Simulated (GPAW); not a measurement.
# BP (P6_3mc): the P K absorption edge, part 3 of 4

Aim: the dependence of the P K near-edge features of BP (P6_3mc) on volume.

GPAW 26.7.0; X-ray absorption from dipole matrix elements to empty bands, plane-wave PAW LDA.

So far. Step 4 (Spectrum with FCH, P atom 1): The hole costs E(hole) − E(ground) = 2138.93 eV, and the lowest empty level of the hole cell on the spectrum's mesh lies at 9.39 eV, which puts the zero at 2148.32 eV. One term is added: -15.84 eV, since the hole is spin-paired here and a spin-polarised one costs that much less in the free atom (computed apart). The photon energy is then 2132.48 eV.

## (7) Supercell without a hole, the energy reference

Level of this step: plane-wave PAW DFT, LDA, self-consistent field (GPAW).

The cell changes for the next run, so it gets a reference energy of its own.

The cell differs from the one that the last finished run ended in (a 5.410 → 5.467 Å, b 5.410 → 5.467 Å, c 6.050 → 6.114 Å).

scf.py

```python
import numpy as np
from ase import Atoms
from ase.parallel import parprint, paropen
from gpaw import GPAW, PW, FermiDirac, Mixer, MixerDif, setup_paths
from gpaw.test import gen
setup_paths.insert(0, '.')
gen('P', name='nch1s', xcname='LDA', corehole=(1, 0, 0), write_xml=True)
from gpaw.mpi import world
world.barrier()

atoms = Atoms('P6B6',
    cell=[[4.73416234, 2.7332699, 0],
     [4.73416234, -2.7332699, 0],
     [-3.15610823, 0, -5.23663479]],
    scaled_positions=[[0.20846911, 0.54180245, 0.62540734],
     [0.54180245, 0.87513578, 0.62540734],
     [0.87513578, 0.20846911, 0.62540734],
     [0.04180245, 0.70846911, 0.12540734],
     [0.37513578, 0.04180245, 0.12540734],
     [0.70846911, 0.37513578, 0.12540734],
     [0.33319755, 0.66653089, 0.99959266],
     [0.66653089, 0.99986422, 0.99959266],
     [0.99986422, 0.33319755, 0.99959266],
     [0.16653089, 0.83319755, 0.49959266],
     [0.49986422, 0.16653089, 0.49959266],
     [0.83319755, 0.49986422, 0.49959266]],
    pbc=True)
atoms.calc = calc = GPAW(legacy_gpaw=True, mode=PW(430, force_complex_dtype=True), xc='LDA', setups={0: 'nch1s'},
    kpts={'size': (4, 4, 4), 'gamma': True}, occupations=FermiDirac(0.02),
    charge=0, mixer=Mixer(0.1, 5, 50), maxiter=150,
    convergence={'density': 0.0001, 'eigenstates': 1e-6}, txt='scf.txt')
energy = atoms.get_potential_energy() + calc.get_reference_energy()
ef = calc.get_fermi_level()
out = dict(energy=energy, fermi=ef, forces=atoms.get_forces().tolist())
parprint(f'all-electron energy {energy:.4f} eV, Fermi level {ef:.4f} eV')
ev = np.array([[calc.get_eigenvalues(k, s) for k in range(len(calc.get_ibz_k_points()))] for s in range(calc.get_number_of_spins())])
out['homo'], out['lumo'], out['counts'] = ev[ev < ef].max(), ev[ev > ef].min(), sorted(set((ev < ef).sum((0, 2)).tolist()))
out['filled'] = (ev[:, 0] < ef).sum(1).tolist()
import json
with paropen('out.json', 'w') as f:
    json.dump(out, f)
```

Started as:

```bash
$ OMP_NUM_THREADS=1 mpirun -n 4 gpaw python scf.py
```

Numbers of over 12 decimals in the logs are rounded to 6 here.

The log of the run:

```text
Input parameters:
  convergence: {density: 0.0001,
                eigenstates: 1e-06}
  kpts: {gamma: True,
         size: (4, 4, 4)}
  maxiter: 150
  mixer: {backend: pulay,
          beta: 0.1,
          method: separate,
          nmaxold: 5,
          weight: 50}
  mode: {ecut: 430.0,
         force_complex_dtype: True,
         name: pw}
  occupations: {fixmagmom: False,
                name: fermi-dirac,
[...]
--------------------------------
3s(2) :    -0.515028     1.126397
*s    :     0.484972
3p(3) :    -0.205646     1.006802
*p    :     0.794354
*d    :     0.000000
--------------------------------

Diagonalizing with gridspacing h=0.050

state   all-electron     PAW
-------------------------------
3s:      -0.515028    -0.515337
3p:      -0.205646    -0.205904
*d:                    0.038554
*f:                    0.072541
-------------------------------
all-electron energy -59697.3162 eV, Fermi level 9.2867 eV
[key lines of the parts left out:]
Converged after 17 iterations.
Dipole moment: (3.834385, 0.000001, 11.998300) |e|*Ang
Free energy:    -85.995698
Fermi level: 9.28672
```

Run time: 22 s. Hardware: 4 MPI ranks of Intel Xeon Platinum 8488C (Sapphire Rapids), shared host; peak memory 0.23 GiB; 87 s of CPU time.

Reference energy: -59697.316 eV with the cores included.

## (8) Spectrum with FCH, P atom 1

Shorter bonds are expected to push antibonding states and scattering resonances up, and longer ones down; the cell is scaled to test that.

Changed against the first core-hole run: volume scale from 1 to 0.97.

xas.py

```python
import numpy as np
from ase import Atoms
from ase.parallel import parprint, paropen
from gpaw import GPAW, PW, FermiDirac, Mixer, MixerDif, setup_paths
from gpaw.test import gen
setup_paths.insert(0, '.')
gen('P', name='fch1s', xcname='LDA', corehole=(1, 0, 1), write_xml=True)
from gpaw.mpi import world
world.barrier()

atoms = Atoms('P6B6',
    cell=[[4.73416234, 2.7332699, 0],
     [4.73416234, -2.7332699, 0],
     [-3.15610823, 0, -5.23663479]],
    scaled_positions=[[0.20846911, 0.54180245, 0.62540734],
     [0.54180245, 0.87513578, 0.62540734],
     [0.87513578, 0.20846911, 0.62540734],
     [0.04180245, 0.70846911, 0.12540734],
     [0.37513578, 0.04180245, 0.12540734],
     [0.70846911, 0.37513578, 0.12540734],
     [0.33319755, 0.66653089, 0.99959266],
     [0.66653089, 0.99986422, 0.99959266],
     [0.99986422, 0.33319755, 0.99959266],
     [0.16653089, 0.83319755, 0.49959266],
     [0.49986422, 0.16653089, 0.49959266],
     [0.83319755, 0.49986422, 0.49959266]],
    pbc=True)
atoms.calc = calc = GPAW(legacy_gpaw=True, mode=PW(430, force_complex_dtype=True), xc='LDA', setups={0: 'fch1s'},
    kpts={'size': (4, 4, 4), 'gamma': True}, occupations=FermiDirac(0.02),
    charge=0, mixer=Mixer(0.1, 5, 50), maxiter=150,
    convergence={'density': 0.0001, 'eigenstates': 1e-6}, txt='scf.txt')
energy = atoms.get_potential_energy() + calc.get_reference_energy()
ef = calc.get_fermi_level()
out = dict(energy=energy, fermi=ef, forces=atoms.get_forces().tolist())
parprint(f'all-electron energy {energy:.4f} eV, Fermi level {ef:.4f} eV')
ev = np.array([[calc.get_eigenvalues(k, s) for k in range(len(calc.get_ibz_k_points()))] for s in range(calc.get_number_of_spins())])
out['homo'], out['lumo'], out['counts'] = ev[ev < ef].max(), ev[ev > ef].min(), sorted(set((ev < ef).sum((0, 2)).tolist()))
out['filled'] = (ev[:, 0] < ef).sum(1).tolist()

from ase.units import Ha
from gpaw.xas import dipole_matrix_elements
nb = int(calc.get_number_of_electrons() / 2) + 84
top, nb = nb, nb + 8 + nb // 12
nscf = calc.fixed_density(kpts={'size': (5, 5, 5), 'gamma': True}, nbands=nb,
    convergence={'bands': top, 'eigenstates': 5e-3}, maxiter=60, txt='nscf.txt')
cell = atoms.cell.array
ops = [cell.T @ U.T @ np.linalg.inv(cell.T) for U in nscf.wfs.kd.symmetry.op_scc]
filled = [24]  # bands filled in the ground state, by spin
E = np.arange(-6, 34, 0.1)
fwhm = np.interp(E, [4, 25], [0.9, 3.5])
Y, X, zero, highest = 0, 0, 1e9, 1e9
for spin in range(nscf.get_number_of_spins()):
    wfs = nscf.wfs
    mine = wfs.bd.get_slice()  # this rank's bands
    A = dipole_matrix_elements(wfs.setups[0])
    eps = np.zeros((wfs.kd.nibzkpts, nb))
    d = np.zeros((3, A.shape[1], wfs.kd.nibzkpts, nb), complex)
    for kpt in wfs.kpt_u:
        if kpt.s == spin and 0 in kpt.P_ani:
            eps[kpt.k, mine] = kpt.eps_n * Ha
            d[:, :, kpt.k, mine] = (kpt.weight * wfs.nspins / 2) ** 0.5 * np.inner(A, kpt.P_ani[0])
    world.sum(eps)
    world.sum(d)
    T = np.einsum('amkn,bmkn->abkn', d, d.conj()).real
    T = sum(np.einsum('ai,ijkn,bj->abkn', R, T, R) for R in ops) / len(ops)
    empty = np.ones_like(eps, bool) & (np.arange(nb) >= filled[spin])
    zero, highest = min(zero, eps[empty].min()), min(highest, eps[:, top - 1].min())
    lines = [(eps, T, empty)] if spin == 0 else lines + [(eps, T, empty)]
for eps, T, empty in lines:
    f = np.einsum('aakn->akn', T).reshape(3, -1)
    x = eps.ravel() - zero
    w = np.interp(x, E, fwhm) / 2.35482
    g = np.exp(-0.5 * ((E[:, None] - x) / w) ** 2) / (w * (2 * np.pi) ** 0.5)
    Y = Y + (f * empty.ravel()) @ g.T
    X = X + (f * ~empty.ravel()) @ g.T
out.update(E=E.round(2).tolist(), xas=Y.tolist(), xes=X.tolist(), zero=zero, valid=highest - zero, nk=len(eps), nb=nb)
for i in range(0, len(E), 10):
    parprint(f'{E[i]:7.2f}', *(f'{v:10.3e}' for v in Y[:, i]))
import json
with paropen('out.json', 'w') as f:
    json.dump(out, f)
```

Started as:

```bash
$ OMP_NUM_THREADS=1 mpirun -n 4 gpaw python xas.py
```

The log of the run:

```text
Input parameters:
  convergence: {density: 0.0001,
                eigenstates: 1e-06}
  kpts: {gamma: True,
         size: (4, 4, 4)}
  maxiter: 150
  mixer: {backend: pulay,
          beta: 0.1,
          method: separate,
          nmaxold: 5,
          weight: 50}
  mode: {ecut: 430.0,
         force_complex_dtype: True,
         name: pw}
  occupations: {fixmagmom: False,
                name: fermi-dirac,
[...]
*p    :     0.374316
*d    :     0.000000
--------------------------------

Diagonalizing with gridspacing h=0.050

state   all-electron     PAW
-------------------------------
3s:      -0.984498    -0.984928
3p:      -0.625684    -0.626173
*d:                   -0.152187
*f:                   -0.017358
-------------------------------
all-electron energy -57558.7813 eV, Fermi level 9.1270 eV
[...]
32.00  2.033e-06  2.000e-06  1.691e-06
  33.00  1.734e-06  1.672e-06  1.482e-06
[key lines of the parts left out:]
Converged after 17 iterations.
Dipole moment: (3.780770, -0.054660, 11.833823) |e|*Ang
Free energy:   -105.021925
Fermi level: 9.12701
```

The job ended after 79 s (4 MPI ranks; peak memory 0.41 GiB; 5.2 min of CPU time).

| E (eV) | first run | this run |
| --- | --- | --- |
| -2.0 | 0.00 | 0.00 |
| -1.0 | 0.00 | 0.00 |
| 0.0 | 0.13 | 0.09 |
| 1.0 | 1.03 | 0.87 |
| 2.0 | 1.61 | 1.55 |
| 3.0 | 1.57 | 1.49 |
| 4.0 | 1.48 | 1.57 |
| 5.0 | 1.07 | 1.08 |
| 6.0 | 0.88 | 0.86 |
| 7.0 | 1.01 | 0.97 |
| 8.0 | 0.92 | 0.95 |
| 9.0 | 0.88 | 0.87 |
| 10.0 | 0.80 | 0.83 |
| 11.0 | 0.76 | 0.75 |
| 12.0 | 0.83 | 0.78 |
| 13.0 | 0.90 | 0.85 |
| 14.0 | 1.06 | 0.97 |
| 15.0 | 1.25 | 1.20 |
| 16.0 | 1.21 | 1.29 |
| 17.0 | 1.01 | 1.16 |
| 18.0 | 0.74 | 0.90 |
| 19.0 | 0.60 | 0.68 |
| 20.0 | 0.55 | 0.59 |
| 21.0 | 0.53 | 0.56 |
| 22.0 | 0.51 | 0.53 |
| 23.0 | 0.49 | 0.50 |
| 24.0 | 0.47 | 0.48 |
| 25.0 | 0.47 | 0.47 |

The scaled spectrum changes by 7 % r.m.s. The highest intensity below 16 eV goes from 3.6 eV (1.66) to 3.8 eV (1.63).

The photon energy of the zero moves by -0.11 eV.

## (9) Supercell without a hole, the energy reference

The cell changes for the next run, so it gets a reference energy of its own.

The cell differs from the one that the last finished run ended in (a 5.467 → 5.577 Å, b 5.467 → 5.577 Å, c 6.114 → 6.238 Å).

Changes to scf.py since step 7:

```diff
@@ -11,5 +11,5 @@
 atoms = Atoms('P6B6',
-    cell=[[4.73416234, 2.7332699, 0],
-     [4.73416234, -2.7332699, 0],
-     [-3.15610823, 0, -5.23663479]],
+    cell=[[4.82982776, 2.78850236, 0],
+     [4.82982776, -2.78850236, 0],
+     [-3.21988517, 0, -5.3424539]],
     scaled_positions=[[0.20846911, 0.54180245, 0.62540734],
```

Started as:

```bash
$ OMP_NUM_THREADS=1 mpirun -n 4 gpaw python scf.py
```

The log of the run:

```text
Input parameters:
  convergence: {density: 0.0001,
                eigenstates: 1e-06}
  kpts: {gamma: True,
         size: (4, 4, 4)}
  maxiter: 150
  mixer: {backend: pulay,
          beta: 0.1,
          method: separate,
          nmaxold: 5,
          weight: 50}
  mode: {ecut: 430.0,
         force_complex_dtype: True,
         name: pw}
  occupations: {fixmagmom: False,
                name: fermi-dirac,
[...]
--------------------------------
3s(2) :    -0.515028     1.126397
*s    :     0.484972
3p(3) :    -0.205646     1.006802
*p    :     0.794354
*d    :     0.000000
--------------------------------

Diagonalizing with gridspacing h=0.050

state   all-electron     PAW
-------------------------------
3s:      -0.515028    -0.515337
3p:      -0.205646    -0.205904
*d:                    0.038554
*f:                    0.072541
-------------------------------
all-electron energy -59697.0979 eV, Fermi level 8.5636 eV
[key lines of the parts left out:]
Converged after 16 iterations.
Dipole moment: (3.481955, 0.000001, 11.903349) |e|*Ang
Free energy:    -85.777310
Fermi level: 8.56358
```

The job ended after 24 s (4 MPI ranks; peak memory 0.24 GiB).

Reference energy: -59697.098 eV with the cores included.

## (10) Spectrum with FCH, P atom 1

Shorter bonds are expected to push antibonding states and scattering resonances up, and longer ones down; the cell is scaled to test that.

Changed against the first core-hole run: volume scale from 1 to 1.03.

Changes to xas.py since step 8:

```diff
@@ -11,5 +11,5 @@
 atoms = Atoms('P6B6',
-    cell=[[4.73416234, 2.7332699, 0],
-     [4.73416234, -2.7332699, 0],
-     [-3.15610823, 0, -5.23663479]],
+    cell=[[4.82982776, 2.78850236, 0],
+     [4.82982776, -2.78850236, 0],
+     [-3.21988517, 0, -5.3424539]],
     scaled_positions=[[0.20846911, 0.54180245, 0.62540734],
@@ -41,3 +41,3 @@
 from gpaw.xas import dipole_matrix_elements
-nb = int(calc.get_number_of_electrons() / 2) + 84
+nb = int(calc.get_number_of_electrons() / 2) + 89
 top, nb = nb, nb + 8 + nb // 12
```

Started as:

```bash
$ OMP_NUM_THREADS=1 mpirun -n 4 gpaw python xas.py
```

The log of the run:

```text
Input parameters:
  convergence: {density: 0.0001,
                eigenstates: 1e-06}
  kpts: {gamma: True,
         size: (4, 4, 4)}
  maxiter: 150
  mixer: {backend: pulay,
          beta: 0.1,
          method: separate,
          nmaxold: 5,
          weight: 50}
  mode: {ecut: 430.0,
         force_complex_dtype: True,
         name: pw}
  occupations: {fixmagmom: False,
                name: fermi-dirac,
[...]
*p    :     0.374316
*d    :     0.000000
--------------------------------

Diagonalizing with gridspacing h=0.050

state   all-electron     PAW
-------------------------------
3s:      -0.984498    -0.984928
3p:      -0.625684    -0.626173
*d:                   -0.152187
*f:                   -0.017358
-------------------------------
all-electron energy -57557.8023 eV, Fermi level 8.2977 eV
[...]
32.00  1.970e-06  1.958e-06  1.925e-06
  33.00  1.785e-06  1.757e-06  1.824e-06
[key lines of the parts left out:]
Converged after 17 iterations.
Dipole moment: (3.439206, -0.047058, 11.732422) |e|*Ang
Free energy:   -104.042935
Fermi level: 8.29773
```

It took 86 s on 4 MPI ranks; peak memory 0.43 GiB.

| E (eV) | first run | this run |
| --- | --- | --- |
| -2.0 | 0.00 | 0.00 |
| -1.0 | 0.00 | 0.00 |
| 0.0 | 0.13 | 0.18 |
| 1.0 | 1.03 | 1.18 |
| 2.0 | 1.61 | 1.66 |
| 3.0 | 1.57 | 1.65 |
| 4.0 | 1.48 | 1.38 |
| 5.0 | 1.07 | 1.04 |
| 6.0 | 0.88 | 0.94 |
| 7.0 | 1.01 | 1.01 |
| 8.0 | 0.92 | 0.90 |
| 9.0 | 0.88 | 0.87 |
| 10.0 | 0.80 | 0.78 |
| 11.0 | 0.76 | 0.80 |
| 12.0 | 0.83 | 0.87 |
| 13.0 | 0.90 | 0.95 |
| 14.0 | 1.06 | 1.14 |
| 15.0 | 1.25 | 1.23 |
| 16.0 | 1.21 | 1.10 |
| 17.0 | 1.01 | 0.84 |
| 18.0 | 0.74 | 0.63 |
| 19.0 | 0.60 | 0.55 |
| 20.0 | 0.55 | 0.52 |
| 21.0 | 0.53 | 0.50 |
| 22.0 | 0.51 | 0.49 |
| 23.0 | 0.49 | 0.48 |
| 24.0 | 0.47 | 0.47 |
| 25.0 | 0.47 | 0.47 |

The scaled spectrum changes by 7 % r.m.s. The highest intensity below 16 eV goes from 3.6 eV (1.66) to 3.4 eV (1.70).

The photon energy of the zero moves by +0.10 eV.

## (11) Reference energy of the supercell

The cell changes for the next run, so it gets a reference energy of its own.

The cell differs from the one that the last finished run ended in (a 5.577 → 5.631 Å, b 5.577 → 5.631 Å, c 6.238 → 6.298 Å).

Changes to scf.py since step 9:

```diff
@@ -11,5 +11,5 @@
 atoms = Atoms('P6B6',
-    cell=[[4.82982776, 2.78850236, 0],
-     [4.82982776, -2.78850236, 0],
-     [-3.21988517, 0, -5.3424539]],
+    cell=[[4.87627126, 2.81531652, 0],
+     [4.87627126, -2.81531652, 0],
+     [-3.2508475, 0, -5.3938268]],
     scaled_positions=[[0.20846911, 0.54180245, 0.62540734],
```

Started as:

```bash
$ OMP_NUM_THREADS=1 mpirun -n 4 gpaw python scf.py
```

The log of the run:

```text
Input parameters:
  convergence: {density: 0.0001,
                eigenstates: 1e-06}
  kpts: {gamma: True,
         size: (4, 4, 4)}
  maxiter: 150
  mixer: {backend: pulay,
          beta: 0.1,
          method: separate,
          nmaxold: 5,
          weight: 50}
  mode: {ecut: 430.0,
         force_complex_dtype: True,
         name: pw}
  occupations: {fixmagmom: False,
                name: fermi-dirac,
[...]
--------------------------------
3s(2) :    -0.515028     1.126397
*s    :     0.484972
3p(3) :    -0.205646     1.006802
*p    :     0.794354
*d    :     0.000000
--------------------------------

Diagonalizing with gridspacing h=0.050

state   all-electron     PAW
-------------------------------
3s:      -0.515028    -0.515337
3p:      -0.205646    -0.205904
*d:                    0.038554
*f:                    0.072541
-------------------------------
all-electron energy -59696.8179 eV, Fermi level 8.1762 eV
[key lines of the parts left out:]
Converged after 16 iterations.
Dipole moment: (3.305115, 0.000004, 11.853570) |e|*Ang
Free energy:    -85.497320
Fermi level: 8.17621
```

The job ended after 21 s (4 MPI ranks; peak memory 0.25 GiB).

Reference energy: -59696.818 eV with the cores included.

(Continued in part 4 of 4.)

[Banner, clock and machine lines of the logs are left out without a mark of their own.]

[Logs are printed without paths, hosts, clocks, repeated set-up lines and the standing remarks that a program may print on its own settings, such as how far it seeks lower states.]

[Hosts, paths, dates, database ids (printed as entryN), source tags and the programs' standing remarks are cut or masked in the printed files.]

[Lists of maxima count a maximum above −3 eV only where it reaches 4 % of the highest in the window and stands out from its surroundings by 2 % of it (1.5 % where it reaches 55 %); shoulders and weaker maxima are passed over, and of the rest the first, up to two pre-edge ones and the few strongest are named.]
